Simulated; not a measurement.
## Levels of theory for the phonons of ZrC (Fm-3m)

Wanted: the same phonon run on ZrC (Fm-3m) at several levels of theory.

Program: an electronic-structure code. Level of theory: DFT PBEsol, scalar-relativistic, plane waves, PAW, in the first sound run; inputs show where later runs differ. Results are calculated unless marked as measured.

The database entry behind the starting cell differs from later determinations by our own check (an axis about 0.7 % long against later determinations), so it need not match the best structure at ambient conditions.

## 1. Starting point

It takes space group Fm-3m (No. 225, cubic). Conventional cell: a = 4.730 Å, b = 4.730 Å, c = 4.730 Å, α = 90.00°, β = 90.00°, γ = 90.00°. Nearest to Zr lie 6 C at 2.37 Å. C has 6 Zr at 2.37 Å nearest. Farther neighbours are not listed.

## 2. Coarse relaxation

A rough relaxation comes first, because large forces or stress need no tight tolerances yet.

Contents of input.yaml:

```yaml
crystal:
  lattice:
    - [0.0, 2.365, 2.365]
    - [2.365, 0.0, 2.365]
    - [2.365, 2.365, 0.0]
  atoms:
    - { symbol: Zr, position: [0.5, 0.5, 0.5] }
    - { symbol: C, position: [0.0, 0.0, 0.0] }
kpoints:
  mp_grid: { grid: [8, 8, 8] }
hamiltonian:
  xc: pbesol
scf:
  occupations: { method: gaussian, width: 0.1 }
output:
  forces: true
  stress: true
  eigenvalues: true
relax:
  adjacent_minimum: "off"
  f_tol: 0.05
  max_steps: 80
  cell: { stress_tol: 0.5 }
```

The run is started by

```bash
dft run input.yaml --threads 4 --pin off --max-ram 7168MiB --backend cpu --events-out ev --progress --plain --runs-dir out
```

Numbers of over 12 decimals in the logs are rounded to 6 here.

What it wrote:

```text
The last accepted step is kept in <dir> (removed where the run ends without a failure and the disk answers)
Engine: dft, aarch64-unknown-linux-gnu
Pseudopotentials: kind: paw
Pseudopotential: Zr, paw, valence charge 12, recommended cutoff 420 eV (normal), Zr.paw
Pseudopotential: C, paw, valence charge 4, recommended cutoff 420 eV (normal), C.paw
Functional definition: PBEsol
  exchange = pbesol_x
[...]
--- Relaxed structure (4 steps of the walk, 3 accepted, 1 SCFs on fresh bases) ---
  F+E_penalty+E_count = -4377.17118610 eV   max|allowed force component| = 7.889e-30 eV/Å   (the final SCF, on the basis selected at the relaxed cell)
  cell:  # Å, volume = 25.4476 Å³
    - [0, 2.334563, 2.334563]
    - [2.334563, 0, 2.334563]
    - [2.334563, 2.334563, 0]
  atoms:
    - { symbol: Zr, position: [0.5, 0.5, 0.5] }
    - { symbol: C, position: [0, 0, 0] }
[key lines of the parts left out:]
SCF converged after 8 iterations
Free energy (F): -4377.171186 eV
Fermi energy:    15.031351 eV
P = ⅓ Tr σ = -0.0350 GPa (-0.350 kbar)
```

The job ended after 2.1 s (4 threads of Arm Neoverse V1, shared host; peak memory 0.29 GiB).

Relaxation path:

```
step  energy less that of the first step (eV)  largest force component (eV/Å)  pressure (GPa)  volume (Å³)
   1                                   0.0000                          0.0000           -8.51        26.46
   2                                  -0.0020                          0.0000            9.75        24.50
   3                                  -0.0287                          0.0000           -0.52        25.51
   4                                  -0.0288                          0.0000            0.03        25.45
  5*                                  -0.0278                          0.0000           -0.03        25.45
```

Relaxation steps marked * repeat the geometry before them on a plane-wave basis chosen anew for their cell, so energy and pressure can jump there. Relaxation step 2 was tried and not accepted.

Forces are held to the 48 operations that the run works with; a distortion that breaks them can't arise in this run.

| conventional cell, symmetrised | before | after | change |
| --- | --- | --- | --- |
| a (Å) | 4.730 | 4.669 | -1.3 % |
| b (Å) | 4.730 | 4.669 | -1.3 % |
| c (Å) | 4.730 | 4.669 | -1.3 % |
| volume (Å³/atom) | 13.23 | 12.72 | -3.8 % |

Final coordinates:

```cif
data_structure
_symmetry_space_group_name_H-M 'P 1'
_symmetry_Int_Tables_number 1
_cell_length_a 3.3016
_cell_length_b 3.3016
_cell_length_c 3.3016
_cell_angle_alpha 60.000
_cell_angle_beta 60.000
_cell_angle_gamma 60.000
_cell_volume 25.45
loop_
_atom_site_label
_atom_site_type_symbol
_atom_site_fract_x
_atom_site_fract_y
_atom_site_fract_z
_atom_site_occupancy
Zr1 Zr 0.50000 0.50000 0.50000 1
C2 C 0.00000 0.00000 0.00000 1
```

This step gave:

- pressure: -0.03499 GPa
- volume per atom: 12.72 Å³
- gap on the k-mesh: 0 eV

In this step the volume went from 13.23 to 12.72 Å³/atom.

## 3. Relaxation

The cell and atoms are relaxed, since residual forces and stress would shift the frequencies.

input.yaml, the sections that differ from step 2:

```yaml
crystal:
  lattice:
    - [0.0, 2.334562934, 2.334562934]
    - [2.334562934, 0.0, 2.334562934]
    - [2.334562934, 2.334562934, 0.0]
  atoms:
    - { symbol: Zr, position: [0.5, 0.5, 0.5] }
    - { symbol: C, position: [0.0, 0.0, 0.0] }
kpoints:
  mp_grid: { grid: [14, 14, 14] }
relax:
  adjacent_minimum: "off"
  f_tol: 0.005
  max_steps: 80
  cell: { stress_tol: 0.05 }
# hamiltonian, scf, output: as in step 2
```

What it wrote:

```text
[...]
Crystal: 2 atoms, lattice volume = 25.448 Å³
Basis set: ecut = 420 eV, 531 PW (Γ), exchange–correlation on 48×48×48 points (8 copies of the dense FFT grid, shifted against one another)
Bands: 12, of which v1, the nominal top of the filled ones, is band 8 counted from 1 (7 counted from 0)
Symmetry: 48 space group operations
[...]
k-points: 104 of 2744
[...]
k-point 103: bands = [... 4 lower, 5.5892, 12.4990, 12.7118, 12.7477, 17.7768, 19.0336, 20.9106, 22.0316]
--- Relaxed structure (1 steps of the walk, 1 accepted, 1 SCFs on fresh bases) ---
[...]
cell:  # Å, volume = 25.4476 Å³
    - [0.0, 2.334562934, 2.334562934]
    - [2.334562934, 0.0, 2.334562934]
    - [2.334562934, 2.334562934, 0.0]
  atoms:
    - { symbol: Zr, position: [0.500000, 0.500000, 0.500000] }
    - { symbol: C, position: [0.0, 0.0, 0.0] }
[key lines of the parts left out:]
SCF converged after 8 iterations
Free energy (F): -4377.173895 eV
Fermi energy:    15.091493 eV
P = ⅓ Tr σ = -0.0248 GPa (-0.248 kbar)
```

The job ended after 1.5 s (4 threads; peak memory 0.34 GiB).

Little changed from the start: no atom moved by 0.005 Å and no cell edge by 0.1 %.

This step gave:

```yaml
pressure: -0.02481 GPa
```

In this step the volume went from 12.72 to 12.72 Å³/atom.

## 4. Relaxing to small forces for the phonons

Phonons need a cell at rest on their own settings, so the relaxation is repeated with tight tolerances on forces and stress on the k mesh and occupations of the first response run.

input.yaml, the sections that differ from step 3:

```yaml
kpoints:
  mp_grid: { grid: [16, 16, 16] }
scf:
  occupations: { method: methfessel_paxton, width: 0.15 }
relax:
  adjacent_minimum: "off"
  f_tol: 0.001
  max_steps: 60
  cell: { stress_tol: 0.01 }
# crystal, hamiltonian, output: as in step 3
```

What it wrote:

```text
[...]
Crystal: 2 atoms, lattice volume = 25.448 Å³
Basis set: ecut = 420 eV, 531 PW (Γ), exchange–correlation on 48×48×48 points (8 copies of the dense FFT grid, shifted against one another)
Bands: 12, of which v1, the nominal top of the filled ones, is band 8 counted from 1 (7 counted from 0)
Symmetry: 48 space group operations
[...]
k-points: 145 of 4096
[...]
k-point 144: bands = [... 4 lower, 5.6352, 12.3884, 12.7182, 12.7182, 18.4195, 18.4195, 20.9170, 22.3104]
--- Relaxed structure (3 steps of the walk, 3 accepted, 1 SCFs on fresh bases) ---
[...]
cell:  # Å, volume = 25.4420 Å³
    - [0, 2.334392, 2.334392]
    - [2.334392, 0, 2.334392]
    - [2.334392, 2.334392, 0]
  atoms:
    - { symbol: Zr, position: [0.500000, 0.500000, 0.500000] }
    - { symbol: C, position: [0, 0, 0] }
[key lines of the parts left out:]
SCF converged after 6 iterations
Free energy (F): -4377.172707 eV
Fermi energy:    15.068452 eV
P = ⅓ Tr σ = -0.0003 GPa (-0.003 kbar)
```

Run time: 3.4 s. Hardware: 4 threads; peak memory 0.36 GiB; 12 s of CPU time.

Little changed from the start: no atom moved by 0.005 Å and no cell edge by 0.1 %.

Numbers from this step:

| Item | Value |
| --- | --- |
| pressure | -2.88e-4 GPa |

The forces vanish by symmetry and the pressure is 0.000 GPa, within the tolerances set. The cell now holds 12.72 Å³/atom.

## 5. Phonons at this level, cutoff 420 eV, level PBEsol, PAW

Phonons at the base level, against which the other rungs are read.

Contents of input.yaml:

```yaml
crystal:
  lattice:
    - [0.0, 2.3343918099, 2.3343918099]
    - [2.3343918099, 0.0, 2.3343918099]
    - [2.3343918099, 2.3343918099, 0.0]
  atoms:
    - { symbol: Zr, position: [0.5, 0.5, 0.5] }
    - { symbol: C, position: [0.0, 0.0, 0.0] }
kpoints:
  mp_grid: { grid: [16, 16, 16] }
hamiltonian:
  xc: pbesol
scf:
  occupations: { method: methfessel_paxton, width: 0.15 }
output:
  eigenvalues: true
phonons:
  method: dfpt
  qmesh: [2, 2, 2]
  temperatures: { t_max: 1000, t_step: 50 }
  qpath:
    path:
      - [[0.0, 0.0, 0.0], [0.5, 0.0, 0.5], [0.625, 0.25, 0.625]]
      - [[0.375, 0.375, 0.75], [0.0, 0.0, 0.0], [0.5, 0.5, 0.5], [0.5, 0.25, 0.75], [0.5, 0.0, 0.5]]
    npoints: 10
```

What it wrote:

```text
[...]
Crystal: 2 atoms, lattice volume = 25.442 Å³
Basis set: ecut = 420 eV, 531 PW (Γ), exchange–correlation on 48×48×48 points (8 copies of the dense FFT grid, shifted against one another)
Bands: 12, of which v1, the nominal top of the filled ones, is band 8 counted from 1 (7 counted from 0)
Symmetry: 48 space group operations
k-points: 145 of 4096
[...]
SCF iter   1: F=—  HF=-4377.179166 eV  |F-HF|=—  |Δ(HF+E_count)|=         —  Δρ=9.02e-3  dr2=2.63e-2  ethr=1.77e-3  ⟨swp⟩=5.0  Hψ=8699  notcnv=0
[...]
SCF iter   7: F=-4377.172707 eV  HF=-4377.172707 eV  |F-HF|=0.00e0  |Δ(HF+E_count)|=  1.00e-11  S|Δr|=    0.00e0  Δρ=4.38e-8  dr2=1.77e-13  ethr=1.00e-12  ⟨swp⟩=6.0  Hψ=7328  notcnv=0
SCF 1 converged in 7 iterations: F = -4377.172707 eV  dr2 = 1.77e-13
[...]
SCF iter   4: F=-4377.172707 eV  HF=-4377.172707 eV  |F-HF|=6.37e-12  |Δ(HF+E_count)|=  1.64e-11  S|Δr|=    0.00e0  Δρ=1.59e-7  dr2=7.38e-12  ethr=1.00e-12  ⟨swp⟩=1.2  Hψ=4101  notcnv=0
SCF 2 converged in 4 iterations: F = -4377.172707 eV  dr2 = 7.38e-12
phonons: the bands overlap, so this run is a metal and interpolates without the dipole-dipole term. If the crystal is really an insulator or semiconductor, its LO-TO splitting is missing
NSCF: frozen V_eff on 145 k-points
[...]
DFPT response loops at q = (0, 0, 0) (fractional): preconditioner auto → Kerker (q_TF=auto, 2.525 Å⁻¹) (partly filled bands, converged f_vac=0.000); β = 1.00, the filter's whole step (`scf.mixing.beta` (0.50) is not read by the response loops under this deck's `scf.mixing.preconditioner`; to damp them name `kerker` or `kerker_dos`, under which they read `scf.mixing.beta`, and type it under 1.00, their step now; both keys bind the ground state too); Broyden in place of MSR1
[...]
SCF converged after 7 iterations
[...]
Free energy (F): -4377.172707 eV
[...]
Internal energy: -4377.172421 eV  (E = F + TS)
E sigma→0 (E₀):  -4377.172636 eV
Entropy (-TS):   -0.000286 eV (-0.143 meV/atom)
Fermi energy:    15.068452 eV
[...]
--- Band table (eV; the first three rows and the last of 145) ---
  k-point 0: bands = [... 4 lower, 3.7280, 16.0403, 16.0403, 16.0403, 16.1491, 16.1491, 16.1491, 17.9485]
  k-point 1: bands = [... 4 lower, 3.8216, 15.2629, 15.4745, 15.4745, 16.3763, 16.3763, 16.7207, 18.4773]
  k-point 2: bands = [... 4 lower, 4.0924, 14.2988, 14.6778, 14.6778, 16.6706, 16.6706, 17.1556, 19.5404]
  k-point 144: bands = [... 4 lower, 5.6352, 12.3884, 12.7182, 12.7182, 18.4195, 18.4195, 20.9170, 22.3104]
--- Phonons (Γ-DFPT): 2 representative perturbations + reference (Σ response iterations 6) ---
  ASR residual: 3.082e-5 → 0.000e0 eV/Å²; symmetrization residual: 8.594e-8 eV/Å²
  ASR residual per site (eV/Å²): 3.08e-5 1.31e-5
  Γ frequencies (cm⁻¹): 0.00 0.00 0.00 444.05 444.05 444.05
--- Phonons (arbitrary-q DFPT): 3 irreducible q on the 2×2×2 mesh ---
  q = [0.0000, 0.0000, 0.0000] (star 1, of the zone-centre solve; hermiticity 2.23e-8, symmetrization 3.41e-14): -0.00 -0.00 0.00 444.05 444.05 444.05
  q = [0.0000, 0.0000, -0.5000] (star 4, 2 solved perturbations on 1098 of 4096 k-point pairs; hermiticity 2.08e-9, symmetrization 1.01e-9): 189.54 189.54 329.70 528.48 528.48 665.72
  q = [0.0000, -0.5000, -0.5000] (star 3, 4 solved perturbations in 1940 linear systems a pass and spin channel, the states on 621 of 4096 k-point pairs; hermiticity 8.07e-8, symmetrization 1.91e-14): 215.26 215.26 268.75 471.81 471.81 545.39
  sum rule: each row above includes the acoustic sum rule's correction from the zone centre's row sums; it moved no ω² by more than (0.54 cm⁻¹)²
  mesh force constants: q→R imaginary residual 4.34e-18; ASR residual 3.082e-5 → 0.000e0 eV/Å²; symmetrization residual 7.105e-15 eV/Å²
  interpolated dispersion: 62 rows × 6 modes
  density of states and harmonic sums: on the 24×24×24 q-mesh, interpolated from the force constants of a 2×2×2 supercell (no non-analytic term)
  largest difference from the sums on the solved wave vectors: F 4.99e-2 eV, S 8.22e-5 and C_V 3.23e-5 eV/K
  zero-point energy: 0.139916 eV/cell   skipped modes (ω ≤ 0): 3   left out of the sums: 3.62e-5 of the cell's modes: C_V's classical limit lies that fraction below 3 k_B per atom; for a crystal, a wire or a layer, F and S can be off by more, and a phonons.interpolated_qmesh denser along its periods is the remedy for the sampling
```

Run time: 36 s. Hardware: 4 threads; peak memory 1.1 GiB.

Numbers from this step:

```
sum-rule residual before enforcement                       : 3.08e-5 eV/Å²
lowest frequency on the path                               : 0 cm⁻¹
point group                                                : m-3m
highest frequency on the path or at a solved wavevector    : 665.7 cm⁻¹
mean frequency                                             : 376.2 cm⁻¹
Debye temperature (second moment)                          : 760 K
logarithmic mean frequency                                 : 337.6 cm⁻¹
highest optical mode at the zone centre (no LO-TO term)    : 444.1 cm⁻¹
lowest optical zone-centre mode                            : 444.1 cm⁻¹
lowest mode on the q mesh (acoustic modes at Γ apart)      : 189.5 cm⁻¹
zero-point energy per atom                                 : 69.96 meV
heat capacity at 300 K                                     : 18.79 J/(mol atoms K)
vibrational entropy at 300 K                               : 16.43 J/(mol atoms K)
edges of the widest gap between branches, on path and mesh : 329.7, 444.1 cm⁻¹
```

Patterns of degenerate modes are one choice out of their space. The modes at Γ (shares of kinetic energy by element, %):

```
mode  frequency (cm⁻¹)  symmetry  Zr %  C %
   1               0.0  acoustic    88   12
   2               0.0  acoustic    88   12
   3               0.0  acoustic    88   12
   4             444.1       T1u    12   88
   5             444.1       T1u    12   88
   6             444.1       T1u    12   88
```

Displacements in mode 4 (444.1 cm⁻¹), the largest set to 1:
```
Zr1 -0.13  0.00  0.00
C2   1.00  0.00  0.00
```

Interpolated from a 2×2×2 q mesh, rough between the solved points. The phonon branches at the labelled points (cm⁻¹):

| point | branch 1 | branch 2 | branch 3 | branch 4 | branch 5 | branch 6 |
| --- | --- | --- | --- | --- | --- | --- |
| Γ | 0 | 0 | 0 | 444 | 444 | 444 |
| halfway | 180 | 180 | 216 | 490 | 490 | 526 |
| X | 215 | 215 | 269 | 472 | 472 | 545 |
| halfway | 212 | 229 | 268 | 477 | 493 | 550 |
| U | 204 | 257 | 263 | 488 | 541 | 558 |
| jump to K | 204 | 257 | 263 | 488 | 541 | 558 |
| halfway | 149 | 200 | 254 | 483 | 521 | 571 |
| Γ | 0 | 0 | 0 | 444 | 444 | 444 |
| halfway | 145 | 145 | 243 | 485 | 485 | 562 |
| L | 190 | 190 | 330 | 528 | 528 | 666 |
| halfway | 198 | 224 | 302 | 509 | 536 | 615 |
| W | 226 | 253 | 253 | 507 | 543 | 543 |
| halfway | 221 | 229 | 266 | 490 | 501 | 551 |
| X | 215 | 215 | 269 | 472 | 472 | 545 |

The phonon branches as a text plot (rows in cm⁻¹):

```
    652 |                                      ******
    624 |                                     *      **
    596 |                   ****             *         *
    569 |                ****   *           *           *
    541 |       ***********  *** *               ****************
    513 |    ***        *       ****       *  ***  ***********
    485 |   *************************     ****               ****
    458 |****                     *********
    430 |
    402 |
    374 |
    347 |
    319 |                                      *******
    291 |                   ***               *       ***
    264 |        ************  **            *           ********
    236 |       *      **    **  *          *         *********
    208 |      *************   **          *       ******     ***
    180 |    ***            ***  ***          ********
    153 |   ***                **         * **
    125 |   *                    ****    * *
     97 |  *                      ***     *
     69 |                           **  **
     42 | *                          *  *
     14 |*                            **
         Γ           X  U|K            Γ         L        W     X
```

Acoustic zeros apart, the lowest mode solved is real, 190 cm⁻¹.

## 6. Relaxation at the next level, cutoff 420 eV, level LDA, PAW

LDA is the simplest rung. It overbinds, so a smaller cell is to be expected. The cell is relaxed at this level first, starting from the base cell; the level goes from PBEsol, PAW to LDA, PAW.

This step: DFT LDA, scalar-relativistic, plane waves, PAW.

input.yaml, the sections that differ from step 5:

```yaml
hamiltonian:
  xc: lda
output:
  forces: true
  stress: true
  eigenvalues: true
relax:
  adjacent_minimum: "off"
  f_tol: 0.001
  max_steps: 60
  cell: { stress_tol: 0.01 }
# crystal, kpoints, scf: as in step 5
# phonons: removed
```

What it wrote:

```text
[...]
Crystal: 2 atoms, lattice volume = 25.442 Å³
Basis set: ecut = 420 eV, 531 PW (Γ)
Bands: 12, of which v1, the nominal top of the filled ones, is band 8 counted from 1 (7 counted from 0)
Symmetry: 48 space group operations
[...]
k-points: 145 of 4096
[...]
k-point 144: bands = [... 4 lower, 5.8587, 12.4948, 12.8803, 12.8803, 18.5897, 18.5897, 21.1474, 22.5963]
--- Relaxed structure (5 steps of the walk, 5 accepted, 2 SCFs on fresh bases) ---
[...]
cell:  # Å, volume = 24.9958 Å³
    - [0, 2.320665, 2.320665]
    - [2.320665, 0, 2.320665]
    - [2.320665, 2.320665, 0]
  atoms:
    - { symbol: Zr, position: [0.5, 0.5, 0.5] }
    - { symbol: C, position: [0, 0, 0] }
[key lines of the parts left out:]
SCF converged after 5 iterations
Free energy (F): -4322.320699 eV
Fermi energy:    15.211015 eV
P = ⅓ Tr σ = -0.0004 GPa (-0.004 kbar)
```

It took 5.9 s on 4 threads; peak memory 0.36 GiB; 20 s of CPU time.

The steps of the relaxation:

```csv
step,energy less that of the first step (eV),largest force component (eV/Å),pressure (GPa),volume (Å³)
1,0.0000,0.0000,-4.22,25.44
2,-0.0027,0.0000,3.93,24.62
3,-0.0066,0.0000,-0.10,25.01
4,-0.0066,0.0000,0.00,25.00
5*,-0.0060,0.0000,-0.04,25.00
6,-0.0060,0.0000,0.00,25.00
7*,-0.0060,0.0000,0.00,25.00
```

Relaxation steps marked * repeat the geometry before them on a plane-wave basis chosen anew for their cell, so energy and pressure can jump there.

The run keeps the 48 symmetry operations that it works with, so distortions that break them were not tested.

| conventional cell, symmetrised | before | after | change |
| --- | --- | --- | --- |
| a (Å) | 4.669 | 4.641 | -0.6 % |
| b (Å) | 4.669 | 4.641 | -0.6 % |
| c (Å) | 4.669 | 4.641 | -0.6 % |
| volume (Å³/atom) | 12.72 | 12.50 | -1.8 % |

Final coordinates:

```xyz
2
Lattice="0.0000 2.3207 2.3207 2.3207 0.0000 2.3207 2.3207 2.3207 0.0000" Properties=species:S:1:pos:R:3 pbc="T T T"
Zr    2.3207    2.3207    2.3207
C     0.0000    0.0000    0.0000
```

This step gave:

```yaml
pressure: -3.84e-4 GPa
volume_per_atom: 12.50 Å³
```

The volume is 12.50 Å³/atom, -1.8 % against the base level.

The cell shrank by 1.8 % in volume.

[end of part 1 of 3]

[Logs are printed without paths, hosts, clocks, repeated set-up lines and the standing remarks that a program may print on its own settings, such as how far it seeks lower states.]

[Hosts, paths, dates, database ids (printed as entryN), source tags and the programs' standing remarks are cut or masked in the printed files.]
